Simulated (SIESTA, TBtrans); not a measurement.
# Green-function transport: 1,2-ethanediamine between adatoms on two Au(111) faces, 3 x 3 cell, first of a series, part 2 of 4

The experiment to be met: break-junction conductances of alkanediamines with 2 to 8 carbon atoms on gold decay with β = 0.91 ± 0.03 per methylene group (Single-molecule circuits with well-defined molecular conductance (2006), arXiv cond-mat/0603281). How does the conductance change along a series of junctions, the first being 1,2-ethanediamine between adatoms on two Au(111) faces, 3 x 3 cell? The current runs along the third cell vector; the first and last atoms are layers of the leads.

SIESTA 5.4.2 and TBtrans 5.4.2; LDA, numerical atomic orbitals (DZP, SZP on the leads), PseudoDojo norm-conserving files converted to PSML; Green functions with half-infinite leads (the session's first sound run).

So far. Step 2 (Bulk run of the lead): SIESTA lists orbital radii in bohr. The longest on the lead's atoms, 6.06 bohr, is 3.21 Å, so two such orbitals overlap up to 6.41 Å; the nearest atoms of layers two apart are 9.78 Å apart. The projectors of the pseudopotentials let the Hamiltonian reach a little farther than the overlap.

## 3. The junction at zero bias, 86 atoms, case carbon atoms 2

This step: LDA, numerical atomic orbitals (DZP, SZP on the leads), PseudoDojo norm-conserving files converted to PSML; periodic run of the junction (SIESTA 5.4.2).

The junction runs as a periodic cell, and its Hamiltonian is saved for the transmission.

DEV.fdf reads:

```
SystemLabel DEV
NumberOfAtoms 86
NumberOfSpecies 4
%block ChemicalSpeciesLabel
  1 79 Au
  2 1 H
  3 7 N
  4 6 C
%endblock ChemicalSpeciesLabel
LatticeConstant 1.0 Ang
%block LatticeVectors
  8.845906 0.000000 0.000000
  4.422953 7.660779 0.000000
  0.000000 0.000000 27.072241
%endblock LatticeVectors
AtomicCoordinatesFormat Ang
%block AtomicCoordinatesAndAtomicSpecies
  0.000000 0.000000 1.203775 1
  1.474318 2.553593 1.203775 1
  2.948635 5.107186 1.203775 1
  2.948635 0.000000 1.203775 1
  4.422953 2.553593 1.203775 1
  5.897271 5.107186 1.203775 1
  5.897271 0.000000 1.203775 1
  7.371588 2.553593 1.203775 1
  8.845906 5.107186 1.203775 1
  1.474318 0.851198 3.611326 1
  2.948635 3.404791 3.611326 1
  4.422953 5.958384 3.611326 1
  4.422953 0.851198 3.611326 1
  5.897271 3.404791 3.611326 1
  7.371588 5.958384 3.611326 1
  7.371588 0.851198 3.611326 1
  8.845906 3.404791 3.611326 1
  10.320223 5.958384 3.611326 1
  2.948635 1.702395 6.018877 1
  4.422953 4.255988 6.018877 1
  5.897271 6.809581 6.018877 1
  5.897271 1.702395 6.018877 1
  7.371588 4.255988 6.018877 1
  8.845906 6.809581 6.018877 1
  8.845906 1.702395 6.018877 1
  10.320223 4.255988 6.018877 1
  11.794541 6.809581 6.018877 1
  4.422953 2.553593 8.185672 1
  3.685212 0.466269 9.055011 2
  5.313458 0.384752 9.065305 2
  4.523486 0.943488 9.384604 3
  4.506656 0.978015 10.846981 4
  6.659409 1.220060 11.032680 2
  5.753171 2.737447 11.077593 2
  3.598652 1.493500 11.179546 2
  8.882618 7.610781 11.224461 2
  5.745617 1.693350 11.410159 4
  5.767104 1.661513 12.872536 3
  5.856025 0.698011 13.191835 2
  6.599511 2.148893 13.202127 2
  4.422953 2.553593 14.071468 1
  1.474318 0.851198 16.238263 1
  2.948635 3.404791 16.238263 1
  4.422953 5.958384 16.238263 1
  4.422953 0.851198 16.238263 1
  5.897271 3.404791 16.238263 1
  7.371588 5.958384 16.238263 1
  7.371588 0.851198 16.238263 1
  8.845906 3.404791 16.238263 1
  10.320223 5.958384 16.238263 1
  2.948635 1.702395 18.645814 1
  4.422953 4.255988 18.645814 1
  5.897271 6.809581 18.645814 1
  5.897271 1.702395 18.645814 1
  7.371588 4.255988 18.645814 1
  8.845906 6.809581 18.645814 1
  8.845906 1.702395 18.645814 1
  10.320223 4.255988 18.645814 1
  11.794541 6.809581 18.645814 1
  0.000000 0.000000 21.053364 1
  1.474318 2.553593 21.053364 1
  2.948635 5.107186 21.053364 1
  2.948635 0.000000 21.053364 1
  4.422953 2.553593 21.053364 1
  5.897271 5.107186 21.053364 1
  5.897271 0.000000 21.053364 1
  7.371588 2.553593 21.053364 1
  8.845906 5.107186 21.053364 1
  1.474318 0.851198 23.460915 1
  2.948635 3.404791 23.460915 1
  4.422953 5.958384 23.460915 1
  4.422953 0.851198 23.460915 1
  5.897271 3.404791 23.460915 1
  7.371588 5.958384 23.460915 1
  7.371588 0.851198 23.460915 1
  8.845906 3.404791 23.460915 1
  10.320223 5.958384 23.460915 1
  2.948635 1.702395 25.868466 1
  4.422953 4.255988 25.868466 1
  5.897271 6.809581 25.868466 1
  5.897271 1.702395 25.868466 1
  7.371588 4.255988 25.868466 1
  8.845906 6.809581 25.868466 1
  8.845906 1.702395 25.868466 1
  10.320223 4.255988 25.868466 1
  11.794541 6.809581 25.868466 1
%endblock AtomicCoordinatesAndAtomicSpecies
XC.Functional LDA
XC.Authors PW92
PAO.BasisSize DZP
PAO.EnergyShift 0.01 Ry
PAO.SplitNorm 0.15
Mesh.Cutoff 300 Ry
ElectronicTemperature 300 K
Spin non-polarized
MaxSCFIterations 200
SCF.MustConverge true
SCF.DM.Tolerance 0.0001
SCF.H.Tolerance 0.001 eV
SCF.Mixer.Method Pulay
SCF.Mixer.Weight 0.05
SCF.Mixer.History 10
WriteMullikenPop 1
%block PAO.BasisSizes
  Au SZP
%endblock PAO.BasisSizes
%block kgrid.MonkhorstPack
  4 0 0 0.0
  0 4 0 0.0
  0 0 2 0.0
%endblock kgrid.MonkhorstPack
%block TS.Elecs
  Left
  Right
%endblock TS.Elecs
%block TS.Elec.Left
  HS ELEC.TSHS
  chemical-potential Left
  semi-inf-direction -A3
  electrode-position 1
  bulk false
  Eta 0.0001 eV
  Out-of-core true
  tbt.Out-of-core false
%endblock TS.Elec.Left
%block TS.Elec.Right
  HS ELEC.TSHS
  chemical-potential Right
  semi-inf-direction +A3
  electrode-position end -1
  bulk false
  Eta 0.0001 eV
  Out-of-core true
  tbt.Out-of-core false
%endblock TS.Elec.Right
%block TS.ChemPots
  Left
  Right
%endblock TS.ChemPots
%block TS.ChemPot.Left
  mu V/2
  contour.eq
    begin
      C-Left
      T-Left
    end
%endblock TS.ChemPot.Left
%block TS.Contour.C-Left
  part circle
  from -130.0 eV + V/2 to -10 kT + V/2
  points 40
  method g-legendre
%endblock TS.Contour.C-Left
%block TS.Contour.T-Left
  part tail
  from prev to inf
  points 10
  method g-fermi
%endblock TS.Contour.T-Left
%block TS.ChemPot.Right
  mu -V/2
  contour.eq
    begin
      C-Right
      T-Right
    end
%endblock TS.ChemPot.Right
%block TS.Contour.C-Right
  part circle
  from -130.0 eV - V/2 to -10 kT - V/2
  points 40
  method g-legendre
%endblock TS.Contour.C-Right
%block TS.Contour.T-Right
  part tail
  from prev to inf
  points 10
  method g-fermi
%endblock TS.Contour.T-Right
TS.Elecs.Neglect.Principal true
TS.Contours.Eq.Pole 2.5 eV
%block TS.Contours.nEq
  neq
%endblock TS.Contours.nEq
%block TS.Contour.nEq.neq
  part line
  from -|V|/2 - 5 kT to |V|/2 + 5 kT
  delta 0.02 eV
  method mid-rule
%endblock TS.Contour.nEq.neq
SaveElectrostaticPotential true
DM.UseSaveDM true
SolutionMethod diagon
TS.HS.Save true
```

The run is started by

```sh
$ OMP_NUM_THREADS=1 mpirun -n 8 siesta DEV.fdf > s0.scf0.out
```

Output:

```text
[set-up: chosen lines alone; mixer, timer, moment and ruler lines and repeats of a warning are left out throughout]
                           *  WELCOME TO SIESTA  *
reinit: Reading from file DEV.fdf
reinit: System Label: DEV
Semicore shell(s) with  8 electrons included in the valence for Au
# WARNING: This information might be incomplete!
siesta: System type = bulk
initatomlists: Number of atoms, orbitals, and projectors:     86  1054  1922
redata: Spin configuration                          = none
redata: Mesh Cutoff                                 =   300.0000 Ry
redata: Max. number of SCF Iter                     =      200
Total number of electrons:  1432.000000
siesta: k-grid: Number of k-points = 23
Attempting to read DM from file... Failed...
InitMesh: MESH = 80 x 80 x 288 = 1843200
InitMesh: Mesh cutoff (required, used) =   300.000   301.395 Ry
[...]
iscf     Eharris(eV)        E_KS(eV)     FreeEng(eV)     dDmax    Ef(eV) dHmax(eV)
   scf:    1  -297105.167397  -297646.869934  -297646.928197  1.636511  0.060899 49.154116
   scf:    2  -296314.331634  -297475.484831  -297475.561447  0.786178 -0.491994 57.887162
   scf:    3  -297742.503858  -297870.125722  -297870.189103  0.400948 -0.445778 18.528423
   scf:    4  -297949.167515  -297913.624019  -297913.701929  0.098644 -0.856031 10.277521
   scf:    5  -298009.179823  -297976.081147  -297976.137692  0.181771 -2.277816  7.837150
   scf:    6  -297987.035092  -297982.758718  -297982.817850  0.067589 -2.523844  6.746980
   scf:    7  -297985.299917  -297984.265752  -297984.326326  0.011649 -2.501531  4.834507
   scf:    8  -297984.973778  -297984.652105  -297984.712416  0.003584 -2.484300  4.030950
   scf:    9  -297986.310679  -297985.869993  -297985.924379  0.027290 -2.343074  1.133095
   scf:   10  -297985.260496  -297985.776244  -297985.822946  0.012701 -2.356857  1.612672
   scf:   11  -297986.010988  -297985.967970  -297986.019054  0.007803 -2.322054  1.025498
   scf:   12  -297986.051293  -297986.082401  -297986.135210  0.003728 -2.293416  0.178753
   scf:   13  -297985.999835  -297986.062742  -297986.113967  0.003133 -2.313047  0.472018
   scf:   14  -297986.100551  -297986.089258  -297986.141243  0.003697 -2.294427  0.119730
   scf:   15  -297986.090864  -297986.090828  -297986.143287  0.002011 -2.287111  0.037547
   scf:   16  -297986.091080  -297986.091014  -297986.143425  0.000326 -2.286947  0.017869
   scf:   17  -297986.091121  -297986.091078  -297986.143540  0.000699 -2.286223  0.007680
   scf:   18  -297986.091057  -297986.091069  -297986.143563  0.000251 -2.285832  0.004745
   scf:   19  -297986.091070  -297986.091070  -297986.143571  0.000099 -2.285867  0.004362
   scf:   20  -297986.091050  -297986.091061  -297986.143581  0.000107 -2.285723  0.003390
   scf:   21  -297986.091049  -297986.091055  -297986.143584  0.000072 -2.285728  0.002164
   scf:   22  -297986.091049  -297986.091052  -297986.143585  0.000037 -2.285735  0.001824
   scf:   23  -297986.091055  -297986.091053  -297986.143586  0.000056 -2.285858  0.000771
SCF Convergence by DM+H criterion
max |DM_out - DM_in|         :     0.0000556353
max |H_out - H_in|      (eV) :     0.0007712017
SCF cycle converged after 23 iterations
[...]
siesta: E_KS(eV) =          -297986.0911
[...]
Max    3.041353    constrained
[...]
siesta: Final energy (eV):
siesta:  Band Struct. =  -47821.649889
siesta:       Kinetic =   85882.387263
siesta:       Hartree =  438833.999990
siesta:         Edftu =       0.000000
siesta:       Eso     =       0.000000
siesta:    Ext. field =       0.000000
siesta:         Exch. =  -46794.142466
siesta:         Corr. =   -4048.046011
siesta:     Bulk bias =       0.000000
siesta:   Exch.-corr. =  -50842.188476
siesta:  Ion-electron = -973535.726238
siesta:       Ion-ion =  201675.436407
siesta:       Ekinion =       0.000000
siesta: D3 dispersion =       0.000000
siesta:         Total = -297986.091053
siesta:         Fermi =      -2.285858
[...]
WARNING: BASIS_ENTHALPY and BASIS_HARRIS_ENTHALPY files are deprecated. They will be removed in future releases.
[...]
dhscf: Vacuum level (max, mean) =    1.242202    0.716447 eV
[...]
Job completed
Job completed
```

Run time: 14 min. Hardware: 8 MPI ranks of Arm Neoverse N1, shared host; peak memory 2.1 GiB.

Numbers from this step:

```yaml
free_energy: -297986.1436 eV
fermi_energy: -2.286 eV
orbitals: 1054
```

This run is periodic; the leads' self-energies come in only at the next step. The largest force on an atom between the electrode layers is 3.4 eV/Å, so this geometry lies far from its minimum at this level.

## 4. Transmission at zero bias, 86 atoms, case carbon atoms 2

This step: LDA, numerical atomic orbitals (DZP, SZP on the leads), PseudoDojo norm-conserving files converted to PSML; Hamiltonian of the periodic cell between leads' self-energies (TBtrans 5.4.2).

With the Hamiltonian fixed, the transmission follows on an energy grid along the real axis; no further self-consistency is needed.

TBT.fdf reads:

```
TS.Voltage 0 eV
TBT.HS DEV.TSHS
%block TBT.k
  4 0 0 0.0
  0 4 0 0.0
  0 0 1 0.0
%endblock TBT.k
%block TBT.Contour.line
  from -1.02 eV to 1.02 eV
  delta 0.04 eV
  method mid-rule
%endblock TBT.Contour.line
TBT.T.Bulk true
TBT.DOS.Gf true
TBT.T.Eig 3
TBT.Elecs.Eta 0.0001 eV
%include DEV.fdf
```

The run is started by

```sh
$ OMP_NUM_THREADS=1 mpirun -n 8 tbtrans TBT.fdf > s0.tbt0.out
```

Output:

```text
[set-up: chosen lines alone; mixer, timer, moment and ruler lines and repeats of a warning are left out throughout]
                           *  WELCOME TO TBtrans  *
reinit: Reading from file TBT.fdf
reinit: System Label: DEV
tbt: Number of transport k-points = 10
tbt: Electronic temperature (reference)             =  300.0000 K
tbt: No applied bias
tbt:           >> Electrodes <<
tbt: >> Left
tbt:   Chemical shift                               =    0.000000 eV
tbt:   Electronic temperature                       =  300.000000 K
tbt:   Electrode self-energy imaginary Eta          =  0.1000E-03 eV
tbt: >> Right
tbt:   Chemical shift                               =    0.000000 eV
tbt:   Electronic temperature                       =  300.000000 K
tbt:   Electrode self-energy imaginary Eta          =  0.1000E-03 eV
ts:              >> TBtrans contour <<
 Left principal cell is perfect!
 Right principal cell is perfect!
Region (32): [A]-device
  [ 28 -- 59 ]
  [ 1 -- 27 ]
  [ 28 -- 37 ]
  [ 60 -- 86 ]
  [ 42 -- 59 ]
Region (3): [TRI] device region
tbt: [memory] sum of electrode and sparse: 28.653 MB
tbt: Estimated file size of DEV.TBT.nc: 2.074 MB
[...]
Currents (ensure entire Fermi function window):
Left -> Right, V [V] / I [A]:  0.00000     V /  0.00000     A
Left -> Right, V [V] / P [W]:  0.00000     V /  0.00000     W
```

Elapsed: 8.3 min, on 8 MPI ranks; peak memory 0.8 GiB.

Numbers from this step:

```yaml
transmission_at_the_fermi_level: 0.002181
open_channels_of_the_lead: 7.685
conductance: 0.002246 G₀
thermopower: -24.61 μV/K
```

One spin. Table of transmission by energy, zero at the Fermi level:

```
energy (eV)  transmission
     -1.000        5.2e-4
     -0.920        5.5e-4
     -0.880        5.7e-4
     -0.800        6.2e-4
     -0.720        6.7e-4
     -0.640        8.4e-4
     -0.600       0.00102
     -0.520       0.00184
     -0.480       0.00225
     -0.440       0.00209
     -0.360       0.00138
     -0.320       0.00128
     -0.240       0.00134
     -0.160       0.00153
     -0.120       0.00166
     -0.040       0.00199
      0.000       0.00218
      0.040       0.00244
      0.120       0.00340
      0.160       0.00788
      0.200       0.00810
      0.240       0.00470
      0.320       0.00220
      0.360       0.00200
      0.440       0.00208
      0.520       0.00236
      0.600       0.00276
      0.640       0.00299
      0.720       0.00352
      0.800       0.00415
      0.880       0.00492
      0.920       0.00536
      1.000       0.00642
```

At the mean Fermi level; k in fractions of b1, b2. Transmission by k:

```
   k1         k2  weight         t
-0.25  -9.19e-18   0.125  0.003184
    0          0  0.0625   1.45e-4
  0.5   1.84e-17  0.0625  0.001561
-0.25       0.25   0.125  0.001548
    0       0.25   0.125  0.003183
 0.25       0.25   0.125  0.003613
  0.5       0.25   0.125  0.001712
-0.25        0.5   0.125  0.001713
    0        0.5  0.0625  0.001562
  0.5        0.5  0.0625  0.001716
```

One spin. The open channels of the lead by energy, zero at the Fermi level:

```
energy (eV)  open channels of the lead
     -1.000                       5.69
     -0.920                       5.69
     -0.880                       5.69
     -0.800                       5.69
     -0.720                       5.69
     -0.640                       5.81
     -0.600                       5.81
     -0.520                       5.81
     -0.440                       6.56
     -0.360                       6.56
     -0.320                       7.31
     -0.240                       7.68
     -0.160                       7.68
     -0.120                       7.68
     -0.040                       7.68
      0.000                       7.69
      0.040                       7.69
      0.120                       7.68
      0.160                       7.31
      0.240                       7.31
      0.320                       7.31
      0.360                       7.31
      0.440                       7.31
      0.520                       7.31
      0.600                       7.31
      0.640                       7.31
      0.720                       7.31
      0.800                       7.31
      0.880                       7.31
      0.920                       7.31
      1.000                       7.31
```

Eigenchannel transmission against energy, zero at the Fermi level:

```
energy (eV)  channel 1  channel 2  channel 3
     -1.000     4.1e-4     9.1e-5     1.7e-5
     -0.920     4.2e-4     1.0e-4     1.7e-5
     -0.800     4.7e-4     1.2e-4     1.7e-5
     -0.720     5.1e-4     1.4e-4     1.8e-5
     -0.600     8.4e-4     1.6e-4     1.8e-5
     -0.520    0.00164     1.8e-4     1.9e-5
     -0.440    0.00185     2.1e-4     2.1e-5
     -0.320     9.9e-4     2.6e-4     2.4e-5
     -0.240     1.0e-3     3.0e-4     2.8e-5
     -0.160    0.00112     3.6e-4     3.3e-5
     -0.040    0.00148     4.6e-4     3.9e-5
      0.000    0.00163     5.0e-4     4.1e-5
      0.040    0.00185     5.4e-4     4.3e-5
      0.160    0.00718     6.3e-4     5.1e-5
      0.240    0.00404     5.9e-4     5.9e-5
      0.320    0.00151     6.1e-4     6.6e-5
      0.440    0.00126     7.3e-4     6.4e-5
      0.520    0.00145     8.3e-4     6.4e-5
      0.600    0.00169     9.7e-4     7.0e-5
      0.720    0.00216    0.00124     8.6e-5
      0.800    0.00256    0.00146     1.0e-4
      0.920    0.00335    0.00184     1.3e-4
      1.000    0.00408    0.00215     1.5e-4
```

The conductance is 0.00225 G0. The largest eigenchannels at the Fermi level pass 0.0016, 5.0e-4 and 4.1e-5 (means over the transverse mesh). The thermopower is negative, since T(E) rises through the Fermi level. By hand: With G0 = 2e²/h = 77.48 µS, G = 0.00225 × 77.48 µS = 0.174 µS, a resistance of 5.75 MΩ a cell. Mott's formula S = −(π²k²T/3e) d ln T/dE has the factor 7.33 µV/K × eV at 300 K; T(−0.05 eV) = 0.001943 and T(+0.05 eV) = 0.002532 give a slope of 2.65 per eV and S ≈ -19.4 µV/K, against -24.6 from the full integral.

(Part 2 of 4 ends here.)

[Logs are printed without paths, hosts, clocks, repeated set-up lines and the standing remarks that a program may print on its own settings, such as how far it seeks lower states.]

[Hosts, paths, dates, database ids (printed as entryN), source tags and the programs' standing remarks are cut or masked in the printed files.]

[The hand estimate by Mott's formula is printed only where it lies within 25 % of the full integral.]
